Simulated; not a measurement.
# Functionals, potentials and the resistivity of CoPtO2 (R-3m)

How much do the functional and the lattice constant change phonon scattering in CoPtO2 (R-3m)? The first relaxation steps of the session are not shown, so no cell shown is the starting entry, unless a step says so.

Calculated with an electronic-structure code; DFT PBE, scalar-relativistic, plane waves, PAW; PAW set soft_1, in the first sound run; inputs show where later runs differ.

The experiments to compare with:

For PtCoO2 (single crystal microstructured by focused ion beam), “Nearly-free electrons in a 5d delafossite oxide metal” (2015, arxiv:1510.02439) gives, by four-probe a.c. transport: in-plane resistivity at 300 K (in-plane resistivity at room temperature) 2.1 μΩ cm.

Most raw output is cut from this account.

### Step 1. The cell after earlier relaxation steps

It takes space group R-3m (No. 166, trigonal). Conventional cell: a = 2.853 Å, b = 2.853 Å, c = 17.923 Å, α = 90.00°, β = 90.00°, γ = 120.00°. Co has 6 O at 1.91 Å nearest. Nearest to Pt lie 2 O at 2.01 Å. Nearest to O lie 3 Co at 1.91 Å and 1 Pt at 2.01 Å. Farther neighbours and most contacts between anions are not listed.

### Step 2. Tight relaxation

Residual forces and stress shift phonon frequencies, so the cell is relaxed again, with tight thresholds and the mesh and smearing of this input. Earlier relaxation steps are not shown.

The input, input.yaml:

```yaml
crystal:
  lattice:
    - [1.4265136375, 0.8235980326, 5.9743960499]
    - [-1.4265136375, 0.8235980326, 5.9743960499]
    - [0.0, -1.6471960652, 5.9743960499]
  atoms:
    - { symbol: Co, position: [0.5, 0.5, 0.5] }
    - { symbol: Pt, position: [0.0, 0.0, 0.0] }
    - { symbol: O, position: [0.8876522111, 0.8876522111, 0.8876522111] }
    - { symbol: O, position: [0.1123477889, 0.1123477889, 0.1123477889] }
kpoints:
  mp_grid: { grid: [12, 12, 12] }
hamiltonian:
  xc: pbe
  pseudopotentials: { kind: paw, paw: { folder: soft_1 } }
scf:
  occupations: { method: methfessel_paxton, width: 0.2 }
output:
  forces: true
  stress: true
  eigenvalues: true
relax:
  adjacent_minimum: "off"
  f_tol: 0.001
  max_steps: 60
  cell: { stress_tol: 0.01 }
```

Command:

```bash
> dft run input.yaml --threads 16 --pin off --max-ram 92160MiB --backend cuda --events-out ev --progress --plain --runs-dir out --max-vram 78GiB
```

Elapsed: 8 s, on 1 × NVIDIA GB200 with 16 threads of Arm Neoverse V2, shared host; peak memory 1.1 GiB.

This run has no spin polarisation although its electron count is odd.

Little changed from the start: no atom moved by 0.005 Å and no cell edge by 0.1 %.

This step gave:

| Item | Value |
| --- | --- |
| pressure | 0.003025 GPa |
| volume per atom | 10.53 Å³/atom |
| metallic on mesh | yes |
| gap on the k-mesh | 0 eV |

The largest force is now 1.2e-4 eV/Å and the largest stress component 0.0073 GPa.

### Step 3. Tight relaxation (LDA, PAW)

The cell is relaxed at this level, with tight thresholds.

This step: DFT LDA, scalar-relativistic, plane waves, PAW; PAW set soft_1.

Changes to input.yaml since step 2:

```diff
@@ -13,4 +13,4 @@
 hamiltonian:
-  xc: pbe
-  pseudopotentials: { kind: paw, paw: { folder: soft_1 } }
+  xc: lda
+  pseudopotentials: { kind: paw, paw: { folder: soft_1 }, xc_functional: pbe }
 scf:
```

It took 19 s on 1 × NVIDIA GB200 with 16 threads; peak memory 1.1 GiB.

Step by step:

| step | energy less that of the first step (eV) | largest force component (eV/Å) | pressure (GPa) | volume (Å³) |
| --- | --- | --- | --- | --- |
| 1 | 0.0000 | 0.1935 | -17.45 | 42.11 |
| 2 | -0.1537 | 0.4677 | -4.89 | 39.90 |
| 3 | -0.1722 | 0.1949 | 0.09 | 39.24 |
| 4 | -0.1736 | 0.0021 | 0.00 | 39.28 |
| 5 | -0.1736 | 0.0011 | 0.00 | 39.29 |
| 6 | -0.1736 | 0.0003 | 0.00 | 39.29 |
| 7 | -0.1658 | 0.0002 | -0.33 | 39.29 |
| 8 | -0.1660 | 0.0020 | 0.00 | 39.25 |
| 9 | -0.1660 | 0.0003 | 0.00 | 39.25 |
| 10 | -0.1658 | 0.0004 | 0.00 | 39.25 |

The log counts 2 steps on a newly chosen plane-wave basis, not all of them marked here; energy and pressure can jump at such steps.

| conventional cell, symmetrised | before | after | change |
| --- | --- | --- | --- |
| a (Å) | 2.853 | 2.781 | -2.5 % |
| b (Å) | 2.853 | 2.781 | -2.5 % |
| c (Å) | 17.923 | 17.580 | -1.9 % |
| volume (Å³/atom) | 10.53 | 9.81 | -6.8 % |

Final coordinates:

```cif
data_structure
_symmetry_space_group_name_H-M 'P 1'
_symmetry_Int_Tables_number 1
_cell_length_a 6.0759
_cell_length_b 6.0759
_cell_length_c 6.0759
_cell_angle_alpha 26.458
_cell_angle_beta 26.458
_cell_angle_gamma 26.458
_cell_volume 39.25
loop_
_atom_site_label
_atom_site_type_symbol
_atom_site_fract_x
_atom_site_fract_y
_atom_site_fract_z
_atom_site_occupancy
Co1 Co 0.50000 0.50000 0.50000 1
Pt2 Pt 0.00000 0.00000 0.00000 1
O3 O 0.88766 0.88766 0.88766 1
O4 O 0.11234 0.11234 0.11234 1
```

This step gave:

- pressure: -0.002988 GPa
- volume per atom: 9.812 Å³/atom

The largest force is now 3.7e-4 eV/Å and the largest stress component 0.0046 GPa, small enough for phonons.

### Step 4. Electron–phonon run: LDA at its own relaxed cell

The functional sets the lattice constant, the bands and the force constants.

The input, input.yaml:

```yaml
crystal:
  lattice:
    - [1.3904550329, 0.8027795876, 5.8599516479]
    - [-1.3904550329, 0.8027795876, 5.8599516479]
    - [0.0, -1.6055591751, 5.8599516479]
  atoms:
    - { symbol: Co, position: [0.5, 0.5, 0.5] }
    - { symbol: Pt, position: [0.0, 0.0, 0.0] }
    - { symbol: O, position: [0.8876603717, 0.8876603717, 0.8876603717] }
    - { symbol: O, position: [0.1123396283, 0.1123396283, 0.1123396283] }
kpoints:
  mp_grid: { grid: [12, 12, 12] }
hamiltonian:
  xc: lda
  pseudopotentials: { kind: paw, paw: { folder: soft_1 }, xc_functional: pbe }
scf:
  occupations: { method: methfessel_paxton, width: 0.2 }
output:
  eigenvalues: true
phonons:
  method: dfpt
  qmesh: [3, 3, 3]
  temperatures: { t_max: 1000, t_step: 50 }
  qpath:
    path:
      - [[0.0, 0.0, 0.0], [0.5, 0.5, 0.5]]
      - [[0.5, 0.0, 0.0], [0.0, 0.0, 0.0]]
    npoints: 6
  electrical_resistivity:
    mesh: [18, 18, 18]
    temperatures: [20.0, 50.0, 80.0, 100.0, 150.0, 200.0, 273.0, 300.0, 400.0, 500.0, 600.0, 800.0]
  superconductivity: { mesh: [18, 18, 18], eliashberg_equations: false }
```

Elapsed: 1.7 min, on 1 × NVIDIA GB200 with 16 threads; peak memory 4 GiB.

This step gave:

```
zero point energy                                                              : 0.3175 eV/cell
share of imaginary modes in the plain interpolation between solved wavevectors : 0
highest frequency, solved or plainly interpolated                              : 729.6 cm⁻¹
Debye temperature (second moment)                                              : 893 K
resistivity at 300 K                                                           : 49.2 μΩ cm, mean of the axes
coupling constant λ                                                            : 0.1104
density of states at the Fermi level                                           : 1.263 states/eV a spin and cell
log mean phonon energy ħω_log                                                  : 18.76 meV
transport coupling constant λ_tr                                               : 0.3943, 0.3943, 0.1283 (xx, yy, zz)
Drude plasma energy                                                            : 5.386, 5.386, 0.4715 eV (xx, yy, zz)
resistivity times mean free path                                               : 15.88, 15.88, 753 × 10⁻¹⁶ Ω m² (xx, yy, zz)
second-moment phonon energy ħω₂                                                : 32.82 meV
```

Solved on the 3×3×3 mesh alone; all other wavevectors are interpolated. Phonon branches along the path, in cm⁻¹:

| point | branch 1 | branch 2 | branch 3 | branch 4 | branch 9 | branch 10 | branch 11 | branch 12 |
| --- | --- | --- | --- | --- | --- | --- | --- | --- |
| Γ | 0 | 0 | 0 | 165 | 697 | 697 | 715 | 726 |
| halfway | 40 | 40 | 104 | 141 | 681 | 681 | 718 | 720 |
| T | 88 | 88 | 92 | 92 | 660 | 660 | 712 | 722 |
| jump to L | 114 | 167 | 179 | 286 | 597 | 625 | 665 | 719 |
| halfway | 93 | 110 | 142 | 219 | 652 | 666 | 696 | 724 |
| Γ | 0 | 0 | 0 | 165 | 697 | 697 | 715 | 726 |

The Eliashberg function α²F has structure finer than the step of the table below, so its rows give means over 2.5 meV, whole bins alone (the curve runs from 0.361 to 91.9 meV). Peaks (meV: height): α²F 17.67: 0.134, 19.83: 0.0469, 34.25: 0.0632, 55.16: 0.0273, 82.56: 0.110, 89.05: 0.104; α²F tr 16.95: 0.440, 19.83: 0.159, 89.77: 0.0751.

Table of Eliashberg function α²F by phonon energy; means over each step:

| phonon energy (meV) | α²F | α²F tr |
| --- | --- | --- |
| 2.5 | 5.9e-4 | 0.00209 |
| 5.0 | 0.00354 | 0.00896 |
| 7.5 | 0.00680 | 0.0170 |
| 10.0 | 0.0120 | 0.0331 |
| 12.5 | 0.0169 | 0.0553 |
| 15.0 | 0.0646 | 0.219 |
| 17.5 | 0.116 | 0.383 |
| 20.0 | 0.0424 | 0.144 |
| 22.5 | 0.0146 | 0.0506 |
| 25.0 | 5.7e-4 | 0.00181 |
| 27.5 | 4.9e-4 | 0.00165 |
| 30.0 | 4.2e-4 | 0.00161 |
| 32.5 | 0.00329 | 0.00210 |
| 35.0 | 0.0372 | 0.0132 |
| 37.5 | 0.0125 | 0.0129 |
| 40.0 | 0.00507 | 0.00757 |
| 42.5 | 8.6e-4 | 0.00194 |
| 45.0 | 3.0e-4 | 0.00114 |
| 47.5 | 3.0e-4 | 0.00131 |
| 50.0 | 3.9e-4 | 0.00182 |
| 52.5 | 5.5e-4 | 0.00197 |
| 55.0 | 0.0108 | 8.4e-4 |
| 57.5 | 0 | 0 |
| 60.0 | 0 | 0 |
| 62.5 | 1.3e-5 | 6.7e-5 |
| 65.0 | 2.7e-4 | 0.00121 |
| 67.5 | 4.9e-4 | 0.00228 |
| 70.0 | 0.00543 | 0.00283 |
| 72.5 | 4.0e-4 | 0.00210 |
| 75.0 | 0.00449 | 0.00380 |
| 77.5 | 0.00108 | 0.00434 |
| 80.0 | 9.7e-4 | 0.00434 |
| 82.5 | 0.0377 | 0.0165 |
| 85.0 | 0.00664 | 0.0220 |
| 87.5 | 0.0257 | 0.0198 |
| 90.0 | 0.0773 | 0.0501 |

Resistivity, by row:

| T (K) | ρ_xx (μΩ cm) | ρ_yy | ρ_zz | ρ by Ziman's lowest order, mean | ρ by relaxation times, mean | within 2 % of the coarser mesh |
| --- | --- | --- | --- | --- | --- | --- |
| 20 | 8.82e-4 | 8.82e-4 | 0.2023 | 1.101 | 0.07105 | no |
| 50 | 0.1284 | 0.1284 | 7.957 | 6.649 | 2.774 | no |
| 80 | 0.5317 | 0.5317 | 25.28 | 14.29 | 8.87 | no |
| 100 | 0.8463 | 0.8463 | 37.68 | 19.16 | 13.24 | no |
| 150 | 1.542 | 1.542 | 66.08 | 30.13 | 23.18 | no |
| 200 | 2.152 | 2.152 | 92.32 | 40.09 | 32.31 | no |
| 273 | 2.973 | 2.973 | 128.4 | 54.03 | 44.79 | no |
| 300 | 3.268 | 3.268 | 141.1 | 59.35 | 49.18 | no |
| 400 | 4.371 | 4.371 | 185.6 | 81.86 | 64.64 | no |
| 500 | 5.503 | 5.503 | 226.1 | 110.2 | 78.72 | no |
| 600 | 6.717 | 6.717 | 262.9 | 141.6 | 91.62 | no |
| 800 | 9.13 | 9.13 | 325.9 | 200.6 | 113.8 | no |

Some points of the scattering mesh along the symmetry lines, up to three branches each (those of largest λ), at most 39 rows; the frequencies are those of the scattering step, which can differ from the solved and plainly interpolated ones; single rows converge slowly. Mode couplings:

| q1 | q2 | q3 | branch | ħω (meV) | λ_q | half width (meV) |
| --- | --- | --- | --- | --- | --- | --- |
| 0.1667 | 0.1667 | 0.1667 | 3 | 8.88 | 2.77 | 0.865 |
| 0.1667 | 0.1667 | 0.1667 | 6 | 37.31 | 0.609 | 3.36 |
| 0.1667 | 0.1667 | 0.1667 | 12 | 91.5 | 1.36 | 45.1 |
| 0.5 | 0.5 | 0.5 | 1 | 10.88 | 9.93e-4 | 4.66e-4 |
| 0.5 | 0.5 | 0.5 | 6 | 34.11 | 5.17 | 23.9 |
| 0.5 | 0.5 | 0.5 | 11 | 88.45 | 1.07 | 33.1 |
| 0.5 | 0 | 0 | 5 | 39.63 | 0.12 | 0.749 |
| 0.5 | 0 | 0 | 6 | 55.28 | 0.199 | 2.41 |
| 0.5 | 0 | 0 | 12 | 89.16 | 0.323 | 10.2 |
| 0.1667 | 0 | 0 | 1 | 8.35 | 0.00224 | 6.19e-4 |
| 0.1667 | 0 | 0 | 2 | 8.67 | 3.36e-4 | 1.00e-4 |
| 0.1667 | 0 | 0 | 3 | 13.78 | 0.00209 | 0.00158 |

The Eliashberg function α²F has structure finer than the step of the table below, so its rows give means over 2.5 meV, whole bins alone (the curve runs from 0.361 to 91.9 meV). Peaks (meV: height): α²F 17.67: 0.134, 34.25: 0.0632, 82.56: 0.110, 89.05: 0.104; Co 34.25: 0.0525, 55.16: 0.0265, 88.33: 0.0074; Pt 17.67: 0.130, 19.83: 0.0447; O 82.56: 0.109, 89.05: 0.0971.

Table of Eliashberg function α²F by phonon energy; means over each step:

| phonon energy (meV) | α²F | Co | Pt | O |
| --- | --- | --- | --- | --- |
| 2.5 | 5.9e-4 | 1.2e-4 | 4.3e-4 | 4.5e-5 |
| 5.0 | 0.00354 | 6.6e-4 | 0.00249 | 3.7e-4 |
| 7.5 | 0.00680 | 0.00110 | 0.00501 | 6.6e-4 |
| 10.0 | 0.0120 | 0.00142 | 0.00962 | 8.7e-4 |
| 12.5 | 0.0169 | 0.00104 | 0.0151 | 7.2e-4 |
| 15.0 | 0.0646 | 7.4e-4 | 0.0629 | 0.00100 |
| 17.5 | 0.116 | 0.00131 | 0.113 | 0.00171 |
| 20.0 | 0.0424 | 9.9e-4 | 0.0405 | 8.9e-4 |
| 22.5 | 0.0146 | 5.0e-4 | 0.0137 | 3.7e-4 |
| 25.0 | 5.7e-4 | 3.9e-4 | 1.0e-4 | 1.0e-4 |
| 27.5 | 4.9e-4 | 3.0e-4 | 1.7e-5 | 1.0e-4 |
| 30.0 | 4.2e-4 | 3.0e-4 | 0 | 1.0e-4 |
| 32.5 | 0.00329 | 0.00268 | 4.9e-5 | 5.2e-4 |
| 35.0 | 0.0372 | 0.0297 | 0.00243 | 0.00512 |
| 37.5 | 0.0125 | 0.00901 | 0.00222 | 0.00128 |
| 40.0 | 0.00507 | 0.00445 | 1.0e-4 | 5.4e-4 |
| 42.5 | 8.6e-4 | 7.0e-4 | 2.3e-5 | 1.3e-4 |
| 45.0 | 3.0e-4 | 2.1e-4 | 0 | 1.0e-4 |
| 47.5 | 3.0e-4 | 2.9e-4 | 0 | 1.0e-4 |
| 50.0 | 3.9e-4 | 3.3e-4 | 0 | 1.0e-4 |
| 52.5 | 5.5e-4 | 4.7e-4 | 0 | 2.9e-5 |
| 55.0 | 0.0108 | 0.0105 | 2.9e-5 | 3.2e-4 |
| 57.5 | 0 | 0 | 0 | 0 |
| 60.0 | 0 | 0 | 0 | 0 |
| 62.5 | 1.3e-5 | 0 | 0 | 1.3e-5 |
| 65.0 | 2.7e-4 | 0 | 0 | 2.6e-4 |
| 67.5 | 4.9e-4 | 0 | 0 | 4.7e-4 |
| 70.0 | 0.00543 | 8.7e-5 | 0 | 0.00535 |
| 72.5 | 4.0e-4 | 0 | 0 | 4.0e-4 |
| 75.0 | 0.00449 | 1.9e-4 | 2.9e-5 | 0.00425 |
| 77.5 | 0.00108 | 1.5e-4 | 0 | 9.0e-4 |
| 80.0 | 9.7e-4 | 2.0e-4 | 0 | 7.5e-4 |
| 82.5 | 0.0377 | 3.2e-4 | 2.8e-4 | 0.0371 |
| 85.0 | 0.00664 | 4.5e-4 | 3.5e-5 | 0.00610 |
| 87.5 | 0.0257 | 0.00250 | 1.6e-4 | 0.0230 |
| 90.0 | 0.0773 | 0.00456 | 4.2e-4 | 0.0723 |

λ by element:

| share in the modes' patterns | λ |
| --- | --- |
| Co | 0.01205 |
| Pt | 0.0842 |
| O | 0.01418 |

λ by pair of elements:

| motions of the sites of | λ |
| --- | --- |
| Co-Co | 0.00392 |
| Co-Pt | 6.30e-4 |
| Co-O | 0.00592 |
| Pt-Pt | 0.08283 |
| Pt-O | 0.001156 |
| O-O | 0.01597 |

Largest shares of lambda; single rows converge slowly. Strongest modes:

| q1 | q2 | q3 | star | branch | ħω (meV) | λ_q | half width (meV) |
| --- | --- | --- | --- | --- | --- | --- | --- |
| 0.4444 | 0.4444 | 0.4444 | 2 | 6 | 34.3 | 4.813 | 22.47 |
| 0.05556 | 0.4444 | -0.1667 | 12 | 1 | 17.18 | 0.6949 | 0.8141 |
| 0 | 0.2222 | -0.3889 | 12 | 1 | 17.19 | 0.6902 | 0.8096 |
| 0.05556 | 0.2778 | -0.3333 | 12 | 1 | 17.22 | 0.6836 | 0.8041 |
| 0.1111 | 0.3333 | -0.2778 | 12 | 1 | 17.26 | 0.6765 | 0.7998 |
| 0.05556 | 0.4444 | -0.3333 | 12 | 1 | 17.55 | 0.6748 | 0.8242 |
| 0.1667 | 0.3889 | -0.2222 | 12 | 1 | 17.33 | 0.6709 | 0.799 |
| 0.1111 | -0.5 | -0.2778 | 12 | 1 | 17.48 | 0.6706 | 0.8132 |

300 K. The cumulative share of the conductivity by mean free path:

| mean free path (nm) | along x | along z |
| --- | --- | --- |
| 10 | 0.00514 | 0.00266 |
| 11.2 | 0.00698 | 0.00354 |
| 12.6 | 0.00753 | 0.00427 |
| 14.1 | 0.00942 | 0.00535 |
| 15.8 | 0.00983 | 0.00649 |
| 17.8 | 0.00995 | 0.00820 |
| 19.9 | 0.0186 | 0.0106 |
| 22.4 | 0.0296 | 0.0138 |
| 25.1 | 0.0443 | 0.0227 |
| 28.2 | 0.0464 | 0.0372 |
| 31.6 | 0.0568 | 0.0640 |
| 35.5 | 0.0774 | 0.120 |
| 39.8 | 0.123 | 0.226 |
| 44.7 | 0.250 | 0.383 |
| 50.1 | 0.397 | 0.561 |
| 56.2 | 0.592 | 0.738 |
| 63.1 | 0.841 | 0.861 |
| 70.8 | 0.915 | 0.93 |
| 79.4 | 0.963 | 0.964 |
| 89.1 | 0.992 | 0.990 |
| 100 | 0.994 | 0.998 |
| 112 | 0.999 | 1.000 |

Resistivity by mesh:

| mesh | T (K) | mean rho (μΩ cm) |
| --- | --- | --- |
| 18x18x18 | 20 | 0.06801 |
| 18x18x18 | 300 | 49.2 |
| 18x18x18 | 800 | 114.7 |
| 9x9x9 | 20 | 0.01372 |
| 9x9x9 | 300 | 15.8 |
| 9x9x9 | 800 | 50.05 |

No LO-TO term; unit eigenvectors of the mass-weighted matrix. Modes at Γ, with each element's share of the kinetic energy:

| mode | frequency (cm⁻¹) | symmetry | Co % | Pt % | O % |
| --- | --- | --- | --- | --- | --- |
| 1 | 0.0 | unnamed | 21 | 68 | 11 |
| 2 | 0.0 | unnamed | 21 | 68 | 11 |
| 3 | 0.0 | unnamed | 21 | 68 | 11 |
| 4 | 164.7 | Eu | 54 | 31 | 15 |
| 5 | 164.7 | Eu | 54 | 31 | 15 |
| 6 | 304.0 | A2u | 64 | 29 | 6 |
| 7 | 514.2 | Eg | 0 | 0 | 100 |
| 8 | 514.2 | Eg | 0 | 0 | 100 |
| 9 | 696.9 | Eu | 26 | 0 | 74 |
| 10 | 696.9 | Eu | 26 | 0 | 74 |
| 11 | 714.9 | A2u | 15 | 2 | 82 |
| 12 | 725.7 | A1g | 0 | 0 | 100 |

Displacements in mode 5 (164.7 cm⁻¹), the largest set to 1:
```
Co1  0.17  1.00  0.00
Pt2 -0.07 -0.42  0.00
O3   0.13  0.72  0.00
O4   0.13  0.72  0.00
```

Displacements in mode 6 (304.0 cm⁻¹), the largest set to 1:
```
Co1  0.00  0.00  1.00
Pt2  0.00  0.00 -0.37
O3   0.00  0.00  0.43
O4   0.00  0.00  0.43
```

The modes has structure finer than the step of the table below, so its rows give means over 25 cm⁻¹, whole bins alone (the curve runs from -10 to 762 cm⁻¹). Peaks (cm⁻¹: height): Co 319.9: 0.0248, 412.1: 0.0106, 654.7: 0.00519; O 538.3: 0.0296, 615.9: 0.0275, 669.3: 0.0389, 722.6: 0.0462; Pt 116.2: 0.0346, 164.7: 0.0466.

Phonopy on the run's constants, 21x21x21 mesh, Gaussian sigma 5.5 cm⁻¹. Table of modes by wavenumber; means over each step; values in 1/cm⁻¹/cell:

| wavenumber (cm⁻¹) | Co | O | Pt |
| --- | --- | --- | --- |
| 25 | 1.2e-4 | 6.7e-5 | 4.2e-4 |
| 50 | 4.1e-4 | 2.3e-4 | 0.00164 |
| 75 | 7.8e-4 | 4.8e-4 | 0.00477 |
| 100 | 9.9e-4 | 7.6e-4 | 0.0195 |
| 125 | 0.00135 | 9.8e-4 | 0.0265 |
| 150 | 0.00215 | 0.00146 | 0.0308 |
| 175 | 0.00279 | 0.00171 | 0.0294 |
| 200 | 0.00318 | 0.00115 | 8.0e-4 |
| 225 | 0.00392 | 0.00138 | 3.2e-4 |
| 250 | 0.00478 | 0.00158 | 2.0e-4 |
| 275 | 0.00862 | 0.00232 | 3.5e-4 |
| 300 | 0.0204 | 0.00401 | 0.00225 |
| 325 | 0.0209 | 0.00324 | 9.5e-4 |
| 350 | 0.00568 | 0.00112 | 1.6e-4 |
| 375 | 0.00408 | 8.8e-4 | 7.7e-5 |
| 400 | 0.00716 | 0.00112 | 7.5e-5 |
| 425 | 0.00817 | 9.4e-4 | 5.9e-5 |
| 450 | 0.00257 | 1.7e-4 | 1.4e-5 |
| 475 | 6.4e-6 | 2.6e-6 | 0 |
| 500 | 8.6e-5 | 0.00179 | 6.6e-7 |
| 525 | 0.00158 | 0.0188 | 3.7e-5 |
| 550 | 0.00176 | 0.0238 | 7.1e-5 |
| 575 | 0.00146 | 0.0241 | 7.5e-5 |
| 600 | 0.00146 | 0.0169 | 1.1e-4 |
| 625 | 0.00404 | 0.0235 | 1.4e-4 |
| 650 | 0.00501 | 0.0241 | 1.7e-4 |
| 675 | 0.00391 | 0.0320 | 4.1e-4 |
| 700 | 0.00178 | 0.0215 | 3.1e-4 |
| 725 | 7.9e-4 | 0.0295 | 4.3e-4 |

By its own test the run is not converged in the mesh. λ = 0.110 and 49.2 μΩ cm at 300 K. The run's own test puts 72 % between its two finest meshes on the component of the resistivity at 300 K that moves most, so it is not converged. By the run's own test λ moves by 53 % between its two finest scattering meshes.

### Step 5. Relaxing tightly for phonons (PBEsol, PAW)

Total energies of two functionals don't compare.

This step: DFT PBEsol, scalar-relativistic, plane waves, PAW; PAW set soft_1.

The input, input.yaml:

```yaml
crystal:
  lattice:
    - [1.4265136375, 0.8235980326, 5.9743960499]
    - [-1.4265136375, 0.8235980326, 5.9743960499]
    - [0.0, -1.6471960652, 5.9743960499]
  atoms:
    - { symbol: Co, position: [0.5, 0.5, 0.5] }
    - { symbol: Pt, position: [0.0, 0.0, 0.0] }
    - { symbol: O, position: [0.8876522111, 0.8876522111, 0.8876522111] }
    - { symbol: O, position: [0.1123477889, 0.1123477889, 0.1123477889] }
kpoints:
  mp_grid: { grid: [12, 12, 12] }
hamiltonian:
  xc: pbesol
  pseudopotentials: { kind: paw, paw: { folder: soft_1 }, xc_functional: pbe }
scf:
  occupations: { method: methfessel_paxton, width: 0.2 }
output:
  forces: true
  stress: true
  eigenvalues: true
relax:
  adjacent_minimum: "off"
  f_tol: 0.001
  max_steps: 60
  cell: { stress_tol: 0.01 }
```

It took 16 s on 1 × NVIDIA GB200 with 16 threads; peak memory 1.1 GiB; 74 s of CPU time.

Relaxation path:

| step | energy less that of the first step (eV) | largest force component (eV/Å) | pressure (GPa) | volume (Å³) |
| --- | --- | --- | --- | --- |
| 1 | 0.0000 | 0.0852 | -10.22 | 42.11 |
| 2 | -0.0546 | 0.2551 | -2.89 | 40.79 |
| 3 | -0.0614 | 0.1127 | -0.10 | 40.37 |
| 4 | -0.0619 | 0.0159 | 0.07 | 40.37 |
| 5 | -0.0619 | 0.0002 | 0.00 | 40.38 |
| 6 | -0.0577 | 0.0001 | -0.17 | 40.38 |
| 7 | -0.0578 | 0.0002 | 0.00 | 40.35 |
| 8 | -0.0577 | 0.0000 | 0.00 | 40.35 |

The log counts 2 steps on a newly chosen plane-wave basis, not all of them marked here; energy and pressure can jump at such steps.

| conventional cell, symmetrised | before | after | change |
| --- | --- | --- | --- |
| a (Å) | 2.853 | 2.808 | -1.6 % |
| b (Å) | 2.853 | 2.808 | -1.6 % |
| c (Å) | 17.923 | 17.733 | -1.1 % |
| volume (Å³/atom) | 10.53 | 10.09 | -4.2 % |

Final coordinates:

```xyz
4
Lattice="1.4038 0.8105 5.9111 -1.4038 0.8105 5.9111 0.0000 -1.6210 5.9111" Properties=species:S:1:pos:R:3 pbc="T T T"
Co    0.0000    0.0000    8.8667
Pt    0.0000    0.0000    0.0000
O     0.0000    0.0000   15.7429
O     0.0000    0.0000    1.9904
```

Numbers from this step:

| Item | Value |
| --- | --- |
| pressure | -0.002176 GPa |
| volume per atom | 10.09 Å³/atom |

The largest force is now 3.6e-5 eV/Å and the largest stress component 0.0029 GPa, small enough for phonons.

(Part 1 of 2 ends here.)

[Logs are printed without paths, hosts, clocks, repeated set-up lines and the standing remarks that a program may print on its own settings, such as how far it seeks lower states.]

[Hosts, paths, dates, database ids (printed as entryN), source tags and the programs' standing remarks are cut or masked in the printed files.]
